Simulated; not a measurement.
# H_O in SnO2 (P4_2/mnm), charge −1

One charge state (−1) of a hydrogen on a lattice site in SnO2 (P4_2/mnm), run in a cell of 72 host atoms with 1 O taken out and 1 H put in.

Program: an electronic-structure code. Level of theory: plane-wave PAW DFT, PBEsol and r2SCAN; relaxation and single points of a defect supercell at fixed charge in a uniform background. Results are calculated unless marked as measured.

Report form: the programs' logs are mostly left out.

## 1. The structure

The cell holds 72 atoms: 24 Sn, 47 O and 1 H. Its edges and angles: a = 9.537 Å, b = 9.538 Å, c = 9.634 Å, α = 90.0°, β = 90.0°, γ = 90.0°. It derives from SnO2 (space group P4_2/mnm). Nearest the centre at fractional (0.403, 0.597, 0.500): H28 at 0.00 Å, Sn25 at 2.07 Å, Sn68 at 2.07 Å, Sn62 at 2.07 Å, O47 at 2.61 Å, O69 at 2.92 Å, O63 at 2.92 Å, O33 at 2.92 Å. The cell carries charge −1.

Coordinates:

Known beforehand: the electronic dielectric constant, (4.60, 4.60, 4.91), and the static one, (13.48, 13.48, 10.41), from a response run on this crystal (DFPT, PBEsol) at that run's own cell.

The cell's shortest repeat is 9.5 Å.

## 2. Relaxing the atoms, PBEsol

Random displacements of about 0.05 Å break the site symmetry at the start, so that the relaxation can reach a distorted minimum if there is one. Forces are taken at one point at (¼, ¼, ¼). The cell holds 1 electron more than the neutral one, with a uniform background that keeps it neutral on the whole.

File qm1.relax/input.yaml:

```yaml
crystal:
  lattice:
    - [4.76829321, 0.0, 0.0]
    - [0.0, 4.76893569, 0.0]
    - [0.0, 0.0, 3.21137958]
  atoms:
    - { symbol: Sn, position: [0.5, 0.5, 0.5] }
    - { symbol: Sn, position: [0.0, 0.0, 0.0] }
    - { symbol: O, position: [0.3062512, 0.30634092, 0.0] }
    - { symbol: O, position: [0.8062512, 0.19365908, 0.5] }
    - { symbol: O, position: [0.1937488, 0.80634092, 0.5] }
    - { symbol: O, position: [0.6937488, 0.69365908, 0.0] }
  supercell: [2, 2, 3]
  defects: [{ substitution: { at: 27, symbol: H } }]
total_charge: -1
basis:
  ecutwfc: 420
  xc_grid: 2
hamiltonian:
  xc: pbesol
  pseudopotentials: { kind: paw, paw: { folder: soft_1 }, xc_functional: pbe }
kpoints:
  mp_grid: { grid: [1, 1, 1], shift: [0.25, 0.25, 0.25] }
scf:
  occupations: { method: fixed }
  max_iter: 60
output:
  forces: true
  charged_corrections: { epsilon: [4.6, 4.6, 4.91], static_epsilon: [13.48, 13.48, 10.41] }
relax:
  f_tol: 0.02
  max_steps: 80
  random_displacement: { amplitude: 0.05, seed: 1097 }
checkpoint:
  write: "../qm1.relax.run"
  compress: false
  write_wavefunctions: true
  write_every: 100000
```

Launch:

```sh
dft run input.yaml --threads 4 --pin off --max-ram 15073MiB --backend cpu --events-out ev --progress --plain --runs-dir out
```

Wall time 1.9 min (4 threads of Arm Neoverse V1, shared host); peak memory 2.1 GiB; 7 min of CPU time.

Step by step:

```
step  energy less that of the first step (eV)  largest force component (eV/Å)
   1                                   0.0000                          2.0008
   2                                  -1.3455                          0.6387
   3                                  -1.5329                          0.2567
   4                                  -1.5810                          0.1235
   5                                  -1.5894                          0.0318
   6                                  -1.5900                          0.0170
```

The atoms that moved most (Å, from the sites as typed, ahead of the random displacement, the mean shift of all atoms taken out):

```
atom      dx      dy      dz  length
Sn25  -0.064   0.064   0.000   0.091
 O27   0.054  -0.045   0.031   0.077
 O36   0.043  -0.053  -0.031   0.075
 O33   0.048  -0.039  -0.033   0.071
 O30   0.038  -0.047   0.033   0.069
 O12  -0.014   0.052   0.026   0.059
Sn62   0.033  -0.030  -0.036   0.057
 O69  -0.049   0.012  -0.024   0.056
```

The largest force component ends at 0.0170 eV/Å, within the tolerance of 0.02 eV/Å. The energy fell by 1.59 eV, counted from the randomly displaced start.

Neighbours of H28 at the end:

```
atom  distance (Å)
Sn68         2.101
Sn62         2.109
Sn25         2.187
 O47         2.549
 O69         2.856
 O12         2.861
 O63         2.874
 O18         2.874
 O36         2.876
 O27         2.879
 O33         2.880
 O30         2.884
```

## 3. Single point on the relaxed structure

The relaxed structure is kept and the sampling changed to a 2×2×2 shifted mesh. This run also reports how far each state near the gap is spread.

The sampling is now a 2×2×2 shifted mesh.

File qm1.point/input.yaml:

```yaml
crystal:
  checkpoint: "../qm1.relax.run"
  host: checkpoint
total_charge: -1
basis:
  ecutwfc: 420
  xc_grid: 2
hamiltonian:
  xc: pbesol
  pseudopotentials: { kind: paw, paw: { folder: soft_1 }, xc_functional: pbe }
kpoints:
  mp_grid: { grid: [2, 2, 2], shift: [0.5, 0.5, 0.5] }
scf:
  occupations: { method: fermi_dirac, width: 0.01 }
  max_iter: 60
output:
  forces: true
  eigenvalues: true
  charged_corrections:
    epsilon: [4.6, 4.6, 4.91]
    static_epsilon: [13.48, 13.48, 10.41]
    defect_position: [0.403126, 0.59683, 0.5]
  eigenstates: { localisation: true }
  populations: true
  band_densities: [{ bands: [v1, v1] }, { bands: [c1, c1] }]
  write_density: true
  write_potential: true
  volumetric_format: npy
checkpoint:
  read: "../qm1.relax.run"
  write: "../qm1.point.run"
  compress: false
  write_wavefunctions: false
  write_every: 100000
```

The job ended after 2.3 min (4 threads; peak memory 5.6 GiB).

Under PBEsol at a 2×2×2 shifted mesh the largest force component on this structure is 0.12 eV/Å, so it isn't at rest in these settings.

States next to the filling edge at the first k-point, on the run's own zero (eigenstates.tsv). The participation number counts the atoms that a state is spread over, of 72; bands count from 0.

```
spin  band  energy (eV)  occupation  participation  largest share on  share
both   304        8.488        2.00           32.3               O11   0.06
both   305        8.543        2.00           28.8                O3   0.08
both   306        8.550        2.00           28.6               O39   0.07
both   307        8.578        2.00           37.3               O59   0.05
both   308        8.881        2.00           45.5               O16   0.03
both   309       11.207        2.00           69.6               H28   0.02
both   310       12.014        0.00           25.1              Sn25   0.13
both   311       12.239        0.00           21.3              Sn62   0.11
both   312       12.822        0.00           62.7              Sn68   0.03
both   313       13.010        0.00           64.5               H28   0.03
both   314       13.136        0.00           57.5              Sn25   0.05
```

Under PBEsol at the first k-point of a 2×2×2 shifted mesh, the highest filled state is spread over 70 of 72 atoms, and the lowest empty one, 0.81 eV above it, is spread over 25 of 72 atoms.

Löwdin populations of the atoms near the centre, and their excess over far atoms of the same element, which can also hold differences between inequivalent host sites (the log counts sites from 0):

```
atom  distance from the centre (Å)  electrons  excess
 H28                          0.03      1.241       -
Sn68                          2.13     12.397   0.068
Sn62                          2.13     12.396   0.068
Sn25                          2.15     12.388   0.060
 O47                          2.58      6.793  -0.009
 O27                          2.85      6.796  -0.006
 O36                          2.85      6.796  -0.006
 O30                          2.86      6.796  -0.005
```

Smooth density of the highest filled band in the ab plane at fractional z = 0.500, through the centre, with atoms of Sn and O and H within 0.45 Å of it.

Ten even steps from '0' (-0.29 × 1e-2 Å⁻³) to '9' (4.31 × 1e-2 Å⁻³), each cell a mean:
```
011100000000000111000000000
037410000000001573100000000
035310111000001453101110000
011101111100000111111111000
000011111110000001111111100
000111001110000001100011100
000111001211000001110011000
000111112221100001111110000
000011111244210000111101321
000000011279410000000002751
000000001134210000000001430
000000000111110000000000000
011100000000000011000000000
037410000000000253000000000
036410111000001473001110000
012111111100000111011111000
000011111110000000111111100
000111001110000001100011100
000111001110000011100011000
000111111100000001111110000
000011111122100001111101321
000000000157300000000003761
000000000123100000000001431
000000000000000000000000000
```
Columns run along a (9.5 Å), rows up along b (9.5 Å). Atoms in or near the plane, at fractional coordinates: Sn at (0.25, 0.25), O at (0.40, 0.10), O at (0.10, 0.40), Sn at (0.24, 0.76), H at (0.41, 0.59), O at (0.09, 0.91), Sn at (0.75, 0.25), O at (0.90, 0.10), O at (0.59, 0.41), Sn at (0.75, 0.75), O at (0.90, 0.60), O at (0.60, 0.90).

Smooth density of the lowest empty band in the ab plane at fractional z = 0.500, through the centre, with atoms of Sn and O and H within 0.45 Å of it.

Ten steps, logarithmic in the rise over the least value, from '0' (-0.01 Å⁻³) to '9' (0.11 Å⁻³), each cell a mean:
```
444444444444444554444444444
455654444444445775444444444
447854555544445666544444444
445545666654444445444444444
444455567765444444444444444
444565027876544444444444444
444567558986544444444444444
444567899986544444444444444
444456888875444444444444554
444445677665555544444445665
444444555445666544444444544
444444444456665444444444444
455544444455654675444444444
467644444445546996444444444
456654444444446885555544444
445544444444444445665554444
444444444444444455655554444
444444444444444455543444444
444444444444444445544444444
444444444444444444554444444
444444444455444444444445544
444444444466444444444445665
444444444455444444444444564
444444444444444444444444444
```
Columns run along a (9.5 Å), rows up along b (9.5 Å). Atoms in or near the plane, at fractional coordinates: Sn at (0.25, 0.25), O at (0.40, 0.10), O at (0.10, 0.40), Sn at (0.24, 0.76), H at (0.41, 0.59), O at (0.09, 0.91), Sn at (0.75, 0.25), O at (0.90, 0.10), O at (0.59, 0.41), Sn at (0.75, 0.75), O at (0.90, 0.60), O at (0.60, 0.90).

Valence density in the ab plane at fractional z = 0.500, through the centre, with atoms of Sn and O and H within 0.45 Å of it. It is the smooth field of the valence electrons, not physical close to the nuclei.

Ten even steps from '_' (0 e/Å³) to '@' (11 e/Å³), each cell a mean:
```
____....______________________....____________________
__::++==..__________________..--++--__________________
__::++==..__________________..==**--__________________
____....______________________......__________________
__________::++==..____________________--==--__________
__________++@@%%--__________________..**@@##::________
__________--**++::__________________..==##++..________
____________....______________________......__________
______________________________________________::==--__
______________________..______________________--**==..
______________________________________________..--::__
______________________________________________________
____....______________________....____________________
__::====..__________________..==++--__________________
__::++++..__________________..==++--__________________
____....______________________......__________________
__________..----..____________________--==--__________
__________==@@@@==__________________..**@@##..________
__________--####--__________________..++##++..________
____________..::______________________..::..__________
__________________..----..____________________::==::__
__________________::++**::____________________--**==..
__________________..::--..____________________..--::__
______________________________________________________
```
Columns run along a (9.5 Å), rows up along b (9.5 Å). Atoms in or near the plane, at fractional coordinates: Sn at (0.25, 0.25), O at (0.40, 0.10), O at (0.10, 0.40), Sn at (0.24, 0.76), H at (0.41, 0.59), O at (0.09, 0.91), Sn at (0.75, 0.25), O at (0.90, 0.10), O at (0.59, 0.41), Sn at (0.75, 0.75), O at (0.90, 0.60), O at (0.60, 0.90).

## 4. Single point, r2SCAN

r2SCAN on the same structure is run to see how far the result rests on the functional, though not on the errors that semilocal functionals share; the sampling changes too, to one point at (¼, ¼, ¼), so differences hold both changes. This run also reports how far each state near the gap is spread.

The sampling is now one point at (¼, ¼, ¼).

File qm1.r2scan/input.yaml:

```yaml
crystal:
  checkpoint: "../qm1.relax.run"
  host: checkpoint
total_charge: -1
basis:
  ecutwfc: 500
  xc_grid: 2
hamiltonian:
  xc: r2scan
  pseudopotentials: { kind: paw, paw: { folder: soft_1 } }
kpoints:
  mp_grid: { grid: [1, 1, 1], shift: [0.25, 0.25, 0.25] }
scf:
  occupations: { method: fermi_dirac, width: 0.01 }
  max_iter: 60
output:
  forces: true
  eigenvalues: true
  charged_corrections:
    epsilon: [4.6, 4.6, 4.91]
    static_epsilon: [13.48, 13.48, 10.41]
    defect_position: [0.403126, 0.59683, 0.5]
  eigenstates: { localisation: true }
  populations: true
  band_densities: [{ bands: [v1, v1] }, { bands: [c1, c1] }]
  write_density: true
  write_potential: true
  volumetric_format: npy
checkpoint:
  write: "../qm1.r2scan.run"
  compress: false
  write_wavefunctions: false
  write_every: 100000
```

It took 56 s on 4 threads; peak memory 2.5 GiB; 3.6 min of CPU time.

Under r2SCAN at one point at (¼, ¼, ¼) the largest force component on this structure is 0.07 eV/Å.

Under r2SCAN at one point at (¼, ¼, ¼), the highest filled state is spread over 69 of 72 atoms, and the lowest empty one, 0.76 eV above it, is spread over 22 of 72 atoms.

Smooth density of the highest filled band in the ab plane at fractional z = 0.500, through the centre, with atoms of Sn and O and H within 0.45 Å of it.

Ten even steps from '_' (-0.36 × 1e-2 Å⁻³) to '@' (3.90 × 1e-2 Å⁻³), each cell a mean:
```
__........____________......__......______________....
__::**++..__..............__..--**--..__..............
..--**--................____..==++::................__
__..........::..........____......__....::::::......__
______................____________..........::......__
____....::..____......________......::______::::....__
____........__....____________......::..__..::....____
____............____........__......::::::::........__
____..........____..--==::......................----..
__..........____..::##@@==....__..............--##++..
........________..::--==::..________________..::--::__
....____________..........______________________..__..
..__......________......________....______________....
__::++==..__..........______..::++==..____............
__--**--................____..==%%==..__............__
__..::......::::::......____..::::..__..............__
______..........::::....____________........::......__
____....::..____..::....________......______........__
____....::..____..::....________........__..::....____
____....::::::::....__..______........::..::........__
____........::........--::____..................----..
__..................++##--..__................--##++..
__......__________..----..__......__________..::==::..
....________________..____....__________________..____
```
Columns run along a (9.5 Å), rows up along b (9.5 Å). Atoms in or near the plane, at fractional coordinates: Sn at (0.25, 0.25), O at (0.40, 0.10), O at (0.10, 0.40), Sn at (0.24, 0.76), H at (0.41, 0.59), O at (0.09, 0.91), Sn at (0.75, 0.25), O at (0.90, 0.10), O at (0.59, 0.41), Sn at (0.75, 0.75), O at (0.90, 0.60), O at (0.60, 0.90).

## 5. Outcome

```
charge                                                                     : −1
total moment                                                               : none, the run has no spin polarisation
energy gained in the first finished relaxation of this state as set up     : 1.59 eV, from the randomly displaced start
largest displacement from the ideal sites (PBEsol)                         : 0.09 Å
neighbours of H28 (PBEsol)                                                 : Sn 2.10, Sn 2.11, Sn 2.19, O 2.55, O 2.86, O 2.86, O 2.87, O 2.87, O 2.88, O 2.88, O 2.88, O 2.88 Å
move of H28 off its site                                                   : 0.03 Å
highest filled state at the first k-point (PBEsol, 2×2×2 shifted mesh)     : spread over 70 of 72 atoms
lowest empty state at the first k-point (PBEsol, 2×2×2 shifted mesh)       : 0.81 eV above it, spread over 25 of 72 atoms
highest filled state at the first k-point (r2SCAN, one point at (¼, ¼, ¼)) : spread over 69 of 72 atoms
lowest empty state at the first k-point (r2SCAN, one point at (¼, ¼, ¼))   : 0.76 eV above it, spread over 22 of 72 atoms
```

**Reading.** At charge −1 the cell relaxes by 1.59 eV from its start (a figure that depends in part on that start) in its first finished relaxation; after the last one (PBEsol) atoms stand up to 0.09 Å from the ideal sites; at the first k-point (PBEsol, 2×2×2 shifted mesh) the highest filled state is spread over 70 of 72 atoms and the lowest empty one lies 0.81 eV above it. The energy fell by 1.590 eV from the randomly displaced start; against the sites as typed, Sn25 ends farthest off, by 0.09 Å, once the mean shift is taken out. Under PBEsol at a 2×2×2 shifted mesh the largest force component on this structure is 0.12 eV/Å, so it isn't at rest in these settings. What this leaves open (PBEsol results): PBEsol makes the gap too small and tends to spread out bound carriers; spin–orbit coupling, which can matter with heavy atoms, is left out; force components of up to 0.12 eV/Å remain in a run at the final settings.

[Logs are printed without paths, hosts, clocks, repeated set-up lines and the standing remarks that a program may print on its own settings, such as how far it seeks lower states.]

[Hosts, paths, dates, database ids (printed as entryN), source tags and the programs' standing remarks are cut or masked in the printed files.]

[A defect's name tells the site on which it was built; relaxed atoms can leave that site.]

[For some hosts the program warned that the k-mesh of the response run may be too coarse for force constants and the static dielectric constant; such warnings are not shown here.]
